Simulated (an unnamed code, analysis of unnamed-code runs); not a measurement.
# Formation energy and levels of the vacancy V_F (site 2) in SrMgF4 (Cmc2_1)

Charge states of V_F (site 2) in SrMgF4 (Cmc2_1), set against the band edges. Model: a cell of 24 host atoms with 1 F taken out.

Calculated with the unnamed code; place-levels on PBEsol runs: charge-transition levels and formation energies with image-charge correction and potential alignment at the atomic sites.

## (1) The structure

The cell holds 23 atoms: 4 Sr, 4 Mg and 15 F. Its edges and angles: a = 7.859 Å, b = 5.605 Å, c = 7.503 Å, α = 90.0°, β = 105.2°, γ = 90.0°. It derives from SrMgF4 (space group Cmc2_1). Nearest the centre at fractional (0.419, 0.192, 0.677): Mg4 at 1.96 Å, Sr2 at 2.48 Å, Sr13 at 2.48 Å, F9 at 2.75 Å, F6 at 2.78 Å, F8 at 2.79 Å, F20 at 2.79 Å, F11 at 2.85 Å.

Coordinates:

```xyz
23
Lattice="7.8591 0.0000 0.0000 0.0000 0.0000 -5.6054 -1.9648 7.2410 0.0000" Properties=species:S:1:pos:R:3 pbc="T T T"
Sr    1.9648    2.3139   -5.3852
Sr    0.0000    4.9270   -2.5825
Mg    0.0000    1.2163   -2.2706
Mg    1.9648    6.0247   -5.0733
F     0.0000    2.3372   -3.8780
F     1.9648    6.7305   -3.1747
F     0.0000    0.5104   -0.3720
F     0.0000    2.9273   -1.1927
F     1.9648    4.3137   -3.9954
F     1.9648    1.2430   -2.1316
F     0.0000    5.9980   -4.9343
Sr    5.8943    2.3139   -5.3852
Sr    3.9295    4.9270   -2.5825
Mg    3.9295    1.2163   -2.2706
Mg    5.8943    6.0247   -5.0733
F     3.9295    2.3372   -3.8780
F     5.8943    4.9038   -1.0753
F     5.8943    6.7305   -3.1747
F     3.9295    0.5104   -0.3720
F     3.9295    2.9273   -1.1927
F     5.8943    4.3137   -3.9954
F     5.8943    1.2430   -2.1316
F     3.9295    5.9980   -4.9343
```

Screening for the image-charge correction: ε∞ = (2.24, 2.16, 2.21), ε0 = (7.57, 17.43, 8.17), from a response run on this crystal (DFPT, PBEsol) at that run's own cell.

The cell's shortest repeat is 5.6 Å.

## (2) The runs of each charge state

Levels follow from differences of total energies between charge states, each relaxed by itself.

Each atom starts 0.08 Å or so off its site in a random direction. Forces are taken at the zone centre alone. The cell holds 1 electron fewer than the neutral one, with a uniform background that keeps it neutral on the whole.

The sampling was tested on the host first: at the k-points planned (1x1x1 Gamma-centred) its energy lies 0.021 eV an atom from the dense-mesh value, so the final energies take a denser sampling.

One of the inputs; charge, spin and start change from state to state.

qp1.relax_smeared/input.yaml

```yaml
crystal:
  lattice:
    - [3.92954106, 0.0, 0.0]
    - [0.0, 0.0, -5.60544369]
    - [-1.96477053, 7.24098905, 0.0]
  atoms:
    - { symbol: Sr, position: [0.6597808, 0.96071774, 0.3195616] }
    - { symbol: Sr, position: [0.3402192, 0.46071774, 0.6804384] }
    - { symbol: Mg, position: [0.08398642, 0.40507469, 0.16797285] }
    - { symbol: Mg, position: [0.91601358, 0.90507469, 0.83202715] }
    - { symbol: F, position: [0.16138358, 0.69183179, 0.32276715] }
    - { symbol: F, position: [0.83861642, 0.19183179, 0.67723285] }
    - { symbol: F, position: [0.9647531, 0.56635688, 0.9295062] }
    - { symbol: F, position: [0.0352469, 0.06635688, 0.0704938] }
    - { symbol: F, position: [0.20213453, 0.21277222, 0.40426906] }
    - { symbol: F, position: [0.79786547, 0.71277222, 0.59573094] }
    - { symbol: F, position: [0.58582825, 0.38026568, 0.1716565] }
    - { symbol: F, position: [0.41417175, 0.88026568, 0.8283435] }
  supercell: [2, 1, 1]
  defects: [{ vacancy: 5 }]
total_charge: 1
basis:
  ecutwfc: 420
  xc_grid: 2
hamiltonian:
  xc: pbesol
kpoints:
  mp_grid: { grid: [1, 1, 1] }
scf:
  occupations: { method: fermi_dirac, width: 0.01 }
  max_iter: 80
output:
  forces: true
  charged_corrections: { epsilon: [2.24, 2.16, 2.21], static_epsilon: [7.57, 17.43, 8.17] }
relax:
  f_tol: 0.01
  max_steps: 80
  random_displacement: { amplitude: 0.08, seed: 7 }
checkpoint:
  write: "../qp1.relax_smeared.run"
  compress: false
  write_wavefunctions: true
  write_every: 100000
```

The run is started by

```sh
dft run input.yaml --threads 4 --pin off --max-ram 7536MiB --backend cpu --events-out ev --progress --plain --runs-dir out
```

The relaxed structure is kept and the sampling changed to a 2×2×2 shifted mesh.

The run of this state that the levels use, under PBEsol:

qp1.point/input.yaml

```yaml
crystal:
  checkpoint: "../qp1.relax_smeared.run"
  host: checkpoint
total_charge: 1
basis:
  ecutwfc: 420
  xc_grid: 2
hamiltonian:
  xc: pbesol
kpoints:
  mp_grid: { grid: [2, 2, 2], shift: [0.5, 0.5, 0.5] }
scf:
  occupations: { method: fermi_dirac, width: 0.01 }
  max_iter: 80
output:
  forces: true
  eigenvalues: true
  charged_corrections:
    epsilon: [2.24, 2.16, 2.21]
    static_epsilon: [7.57, 17.43, 8.17]
    defect_position: [0.419308, 0.191832, 0.677233]
  eigenstates: { localisation: true }
  populations: true
  band_densities: [{ bands: [v1, v1] }, { bands: [c1, c1] }]
  write_density: true
  write_potential: true
  volumetric_format: npy
checkpoint:
  read: "../qp1.relax_smeared.run"
  write: "../qp1.point.run"
  compress: false
  write_wavefunctions: false
  write_every: 100000
```

Relaxations under PBEsol at the zone centre alone; times on 4 threads of Intel Xeon Platinum 8259CL at 2.50GHz (Skylake/Cascade Lake), shared host:

```
charge  moment (μB)  occupations    outcome  steps  largest displacement against the far atoms (Å)   time
    +1            0  fermi-dirac  converged      9                                            0.41  9.9 s
     0            1  fermi-dirac  converged      7                                            0.21   13 s
```

Single points under PBEsol at a 2×2×2 shifted mesh; times on 4 threads of Intel Xeon Platinum 8259CL at 2.50GHz (Skylake/Cascade Lake), shared host:

```
charge  moment (μB)  occupations    outcome   time
    +1            0  fermi-dirac  converged  6.8 s
     0            1  fermi-dirac  converged   18 s
```

Distances (Å) from the ideal centre to the nearest atoms after relaxation with PBEsol:

```
charge  moment (μB)       1.       2.       3.      4.      5.       6.
     0            1  Mg 2.02  Sr 2.53  Sr 2.56  F 2.66  F 2.69   F 2.70
    +1            0  Mg 2.26   F 2.43   F 2.54  F 2.54  F 2.60  Sr 2.64
```

## (3) Placing the levels, PBEsol

A charged cell interacts with its images and the background, and its potential has another zero than the host's. place-levels removes the first by a point-charge model, screened by the static dielectric constant since the ions have relaxed around the charge, and the second by comparing potentials at atoms far from the defect.

The host is a run of the defect-free crystal in the same cutoffs, grids and k-points, so that basis and sampling errors cancel in part in the differences. The host is run in a cell of 12 atoms on a matching mesh. Its band edges are searched through the zone by a band path, so the gap is smaller than, or equal to, that on the mesh. Chemical potentials are energies per atom of F (F2 molecule), run with the same functional and cutoff.

levels.point.yaml

```yaml
host:
  run: host.point.run
states: [qp1.point.run, q0_M1.point.run]
geometry_from:
  qp1.point.run: qp1.relax_smeared.run
  q0_M1.point.run: q0_M1.relax_smeared.run
  host.point.run: host.relax.run
chemical_potentials:
  F:
    energy: -797.642924
    dataset: <sha256 of the dataset>
epsilon: [2.24, 2.16, 2.21]
static_epsilon: [7.57, 17.43, 8.17]
vertical:
  - { from: qp1.point.run, to: qp1.point_neutral.run }
```

The run is started by

```sh
dft place-levels levels.point.yaml -- --threads 4 --pin off --max-ram 7536MiB
```

Numbers of over 12 decimals in the logs are rounded to 6 here.

What it wrote:

```text
[... repeated set-up lines and file paths are left out, and long positions are rounded to six places ...]
(+1/0) 5.820 eV above the valence edge, 0.998 eV under the conduction edge
formation energy of charge +1: +0.773 eV with the Fermi level at the valence edge
formation energy of charge 0: +6.593 eV with the Fermi level at the valence edge
vertical +1 to 0: no energy, since no alignment is typed
  the change from vertical[0].from (qp1.point.run) to vertical[0].to (qp1.point_neutral.run): by its potential at epsilon [2.24, 2.16, 2.21] it stands at 0.423 0.187 0.731, with an rms radius of about 2.1 Å (1.3 1.1 1.2 Å across the planes of the cell's [...]
  edges by pbesol, gap 6.818 eV; the host is sampled to repeats of 18.67 Å
  the defect's cells are sampled to repeats of 18.67 Å, like sampling
  charge +1: -33673.2233 eV with its correction of +0.068 eV, at epsilon [7.57, 17.43, 8.17], aligned at sites: -0.2128 eV, mean over 18 atomic sites at or beyond 2.80 Å from the host's site at [0.4217, 0.1923, 0.6863] by the defect at [0.4193, 0.1918, [...]
  charge 0: +0.000 eV for its dipole among its images, +0.000 omitted
  of states[0] (qp1.point.run): it parts from the run at its places by a charge that spreads by about 1.1 Å along one vector (1 Å or more is wide), by its potential at epsilon [2.24, 2.16, 2.21], taken for that of held ions (one typed too small widens it), [...]
  of states[1] (q0_M1.point.run): its alignment with the host at atomic sites is doubtful: the mean over the far sites moves by +0.0753 eV from their farther parts to their nearer, more than 0.05 eV. [...]
  of vertical[0].from (qp1.point.run): it parts from the run at its places by a charge that spreads by about 1.1 Å along one vector (1 Å or more is wide), by its potential at epsilon [2.24, 2.16, 2.21], taken for that of held ions (one typed too small widens [...]
```

Wall time 0.2 s (4 threads of Intel Xeon Platinum 8259CL at 2.50GHz (Skylake/Cascade Lake), shared host).

Levels between the charges placed, in eV above the valence top:

```
        gap (eV)  (+1/0)
PBEsol      6.82    5.82
```

Corrections by state:

```
charge  moment (μB)  image terms and alignment (eV)  band filling (eV)                                ε used  over the lowest of its charge, as the program ranks them, band filling apart (eV)
    +1          0.0                           0.068                  -  principal values (7.57, 8.17, 17.43)                                                                              0.000
     0          1.0                           0.000                  -                                     -                                                                              0.000
```

The charged structures listed were also run neutral, and place-levels reads from each pair, by the potential or the spins, how wide the charge is by which they differ; that can be the carrier of either run.

```
charge  rms radius (Å)  spread where it is widest against the cell (Å)  wide from (Å)  reading
    +1             2.1                                            1.12           0.97     wide
```

The neutral runs of these pairs need not share the spin of the lowest neutral state, and very wide values only mean spread over the cell.

From the program's caveats on the states, each cut to its opening words:

- charge +1: it parts from the run at its places by a charge that spreads by about 1.1 Å along one vector (1 Å or more is wide), by its potential at epsilon [2.24, 2.16, [...]
- charge +1: its alignment with the host at atomic sites is doubtful: the mean over the far sites moves by +0.1559 eV from their farther parts to their nearer, more than [...]
- charge 0 (1 μB): its alignment with the host at atomic sites is doubtful: the mean over the far sites moves by +0.0753 eV from their farther parts to their nearer, more than [...]

Chemical potentials of the elements' reference phases, run alike. Formation energies (elemental references), with the Fermi level at the valence top and at the conduction bottom (gap 6.82 eV):

```
charge  at valence top (eV)  at conduction bottom (eV)  correction included (eV)
    +1                 0.77                       7.59                      0.07
     0                 6.59                       6.59                      0.00
```

(Fermi level (eV), lowest formation energy (eV)): (0.00, 0.77), (0.62, 1.39), (1.24, 2.01), (1.86, 2.63), (2.48, 3.25), (3.10, 3.87), (3.72, 4.49), (4.34, 5.11), (4.96, 5.73), (5.58, 6.35), (6.20, 6.59), (6.82, 6.59)

## (4) Effect of the sampling

The relaxations' own energies give the levels at their sampling, for comparison.

levels.relax_mesh.yaml

```yaml
host:
  run: host.relax.run
states: [qp1.relax_smeared.run, q0_M1.relax_smeared.run]
chemical_potentials:
  F:
    energy: -797.642924
    dataset: <sha256 of the dataset>
```

The run is started by

```sh
dft place-levels levels.relax_mesh.yaml -- --threads 4 --pin off --max-ram 7536MiB
```

What it wrote:

```text
(+1/0) 5.366 eV above the valence edge, 1.436 eV under the conduction edge
formation energy of charge +1: +0.717 eV with the Fermi level at the valence edge
formation energy of charge 0: +6.083 eV with the Fermi level at the valence edge
  edges by pbesol, gap 6.802 eV; the host is sampled to repeats of 5.61 Å
[... the lines on each state left out ...]
```

Elapsed: 0.08 s, on 4 threads.

Levels between neighbouring charges, in eV above the valence top:

```
                       gap (eV)  (+1/0)
the zone centre alone      6.80    5.37
 a 2×2×2 shifted mesh      6.82    5.82
```

Going from the zone centre alone to a 2×2×2 shifted mesh moves the levels that carry no band-filling term by up to 0.45 eV and formation energies against the elements by up to 0.51 eV.

## (5) Summary of results

```
gap of the host                                                             : 6.82 eV (PBEsol)
level (plus 1/0)                                                            : 5.82 eV above the valence top
lowest of the charges placed, just above the valence top (0.02 eV)          : +1
lowest of the charges placed, just below the conduction bottom (0.02 eV)    : 0
lowest formation energy at mid-gap of the charges run, elemental references : 4.18 eV
```

What this shows: Of the charges placed (0 and +1), the lowest changes at 5.82 eV (+1/0) above the valence top, in a gap of 6.82 eV. Charges above +1 and below 0 were not placed, so these runs say nothing of levels that involve them. States placed: +1 at 0 μB; 0 at 1 μB. Other spin states or structures, where not listed, weren't placed. Going from the zone centre alone to a 2×2×2 shifted mesh moves the levels that carry no band-filling term by up to 0.45 eV and formation energies against the elements by up to 0.51 eV. The program doubts the alignment of potentials for at least one state, a sign that the cell is small. Limits: the images are only 5.6 Å apart; PBEsol makes the gap too small and tends to spread out bound carriers; where a gas molecule sets a chemical potential or the host's formation energy, its binding is uncorrected; force components of up to 0.27 eV/Å remain in a run at the final settings.

[Logs are printed without paths, hosts, clocks, repeated set-up lines and the standing remarks that a program may print on its own settings, such as how far it seeks lower states.]

[Hosts, paths, dates, database ids (printed as entryN), source tags and the programs' standing remarks are cut or masked in the printed files.]

[Where a table of states has a column of steps, it counts the stored structures, which are thinned; the runs took as many ionic steps or more.]

[A defect's name tells the site on which it was built; relaxed atoms can leave that site.]

[For some hosts the program warned that the k-mesh of the response run may be too coarse for force constants and the static dielectric constant; such warnings are not shown here.]
